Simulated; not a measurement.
**Optical response of ZnO (zincite)**

What colour and refractive index does ZnO (zincite) have at this level of theory?

Calculated with an electronic-structure code; DFT, PBE, plane-wave PAW, default files, scalar-relativistic, independent-particle optical response without local fields.

The experiments to compare with:

“Effect of Strain and Surface Proximity on the Acceptor Grouping in ZnO” (2023, pmc:10652265) quotes from earlier work for ZnO, wurtzite (bulk crystal): band gap (experimental band gap quoted from earlier work) about 3.38 eV [literature gap quoted in the computational methods as the target for the +U parameters …].

## Step 1: Set-up

It takes space group P6_3mc (No. 186, hexagonal). Conventional cell: a = 3.249 Å, b = 3.249 Å, c = 5.206 Å, α = 90.00°, β = 90.00°, γ = 120.00°. Nearest to Zn lie 4 O at 1.97 to 1.98 Å. Nearest to O lie 4 Zn at 1.97 to 1.98 Å. Farther neighbours and most contacts between anions are not listed.

## Step 2: Ground state and bands

The self-consistent density comes first; it also tells whether there is a gap, which decides the occupations and the need for a Drude term.

This step: DFT, PBE, plane-wave PAW, default files, scalar-relativistic, ground state.

The input, input.yaml:

```yaml
crystal:
  lattice:
    - [3.249308, 0.0, 0.0]
    - [-1.624654, 2.8139832727, 0.0]
    - [0.0, 0.0, 5.205709]
  atoms:
    - { symbol: Zn, position: [0.6666666667, 0.3333333333, 0.0] }
    - { symbol: Zn, position: [0.3333333333, 0.6666666667, 0.5] }
    - { symbol: O, position: [0.3333333333, 0.6666666667, 0.87901] }
    - { symbol: O, position: [0.6666666667, 0.3333333333, 0.37901] }
kpoints:
  mp_grid: { grid: [8, 8, 5] }
  band_path:
    path:
      - [[0.0, 0.0, 0.0], [0.5, 0.0, 0.0], [0.33333333, 0.33333333, 0.0], [0.0, 0.0, 0.0], [0.0, 0.0, 0.5], [0.5, 0.0, 0.5], [0.33333333, 0.33333333, 0.5], [0.0, 0.0, 0.5]]
      - [[0.5, 0.0, 0.5], [0.5, 0.0, 0.0]]
      - [[0.33333333, 0.33333333, 0.0], [0.33333333, 0.33333333, 0.5]]
    npoints: 5
scf:
  occupations: { method: fermi_dirac, width: 0.05 }
  n_extra_bands: 8
hamiltonian:
  xc: pbe
  pseudopotentials: { kind: paw }
output:
  forces: true
  stress: true
  populations: true
  write_bands: true
```

Started as:

```sh
dft run input.yaml --threads 4 --pin off --max-ram 8192MiB --backend cpu --events-out ev --progress --plain --runs-dir out
```

Then come: spectrum. Settings of the main run: response mesh 9×9×5, line width 0.1 eV, cutoff 420 eV, fixed occupations.

**Question.** What will these runs give for the electronic dielectric constant ε∞, mean over x, y and z?

At this level (PBE, independent particles) ZnO has a mean ε∞ = 5.20 and n = 2.49 at 1550 nm (E ∥ x); absorption sets in near 0.8 eV, and Im ε peaks at 10.2 eV (E ∥ x). The gap on the path is direct, 0.80 eV. The absorption coefficient passes 10⁴ cm⁻¹ at 0.83 eV, in the infrared, so it absorbs across the visible.

- gap on the path: 0.804 eV
- least direct gap on the path: 0.804 eV
- electronic dielectric constant ε∞, mean over x, y and z (by symmetry where fewer were run) (independent particles): 5.20
- absorption onset, first axis (α over 10⁴ cm⁻¹, or the direct gap if that lies higher): 0.834 eV
- main peak of Im epsilon, first axis: 10.2 eV
- photocurrent from vertical transitions in a film 500 nm thick on a perfect mirror (two passes), AM1.5G, no front reflection, all carriers collected: 52.6 mA/cm²

Distinct maxima of Im ε, read by a parabola through the highest points, lie at 10.18 eV (5.2), 10.74 eV (4.9), 11.94 eV (4.3) and 12.60 eV (4.5) for E ∥ x or y. The static values by axis are 5.19 (xy), 5.22 (z). The f-sum over the summed bands holds 12.3 of the cell's 36 electrons outside the frozen cores, 4 of which lie in bands more than 12 eV below the Fermi level, whose transitions come at higher energies. Up to 14 eV the strength has a mean oscillator energy of 7.3 eV, and these transitions give 85 % of ε∞ − 1 along x; the rest comes from higher ones. In reflection the computed colour is grey: x = 0.320, y = 0.335, luminous reflectivity 14 %. Excitons and phonon-assisted transitions are missing, and so are local fields; PBE gaps are as a rule too small, which pulls the onset down and ε∞ up. In the base run ε includes the program's bounded estimate of what the bands above those summed add.

Calculation against experiment:

| quantity | measured | PBE |
| --- | --- | --- |
| band gap (least gap) (eV) | 3.38 | 0.80 (-2.58 eV) |

Measured values from pmc:10652265 (2023).

How well it matches: The band gap is off by -2.58 eV: a clear miss. Local and semilocal functionals usually give gaps below the measured ones. Zero-point and thermal motion shift the measured gap. No cell relaxation is part of this session.

Run times and hardware (PBE, ZnO, 4 atoms, k-mesh 8×8×5, cutoff 420 eV), all on 4 threads of Intel Xeon Platinum 8375C at 2.90GHz (Ice Lake), shared host:

| run | dense mesh | wall time |
| --- | --- | --- |
| SCF and bands | – | 1.2 s |
| SCF and optical response | 9×9×5 | 20 s |

[Logs are printed without paths, hosts, clocks, repeated set-up lines and the standing remarks that a program may print on its own settings, such as how far it seeks lower states.]

[Hosts, paths, dates, database ids (printed as entryN), source tags and the programs' standing remarks are cut or masked in the printed files.]
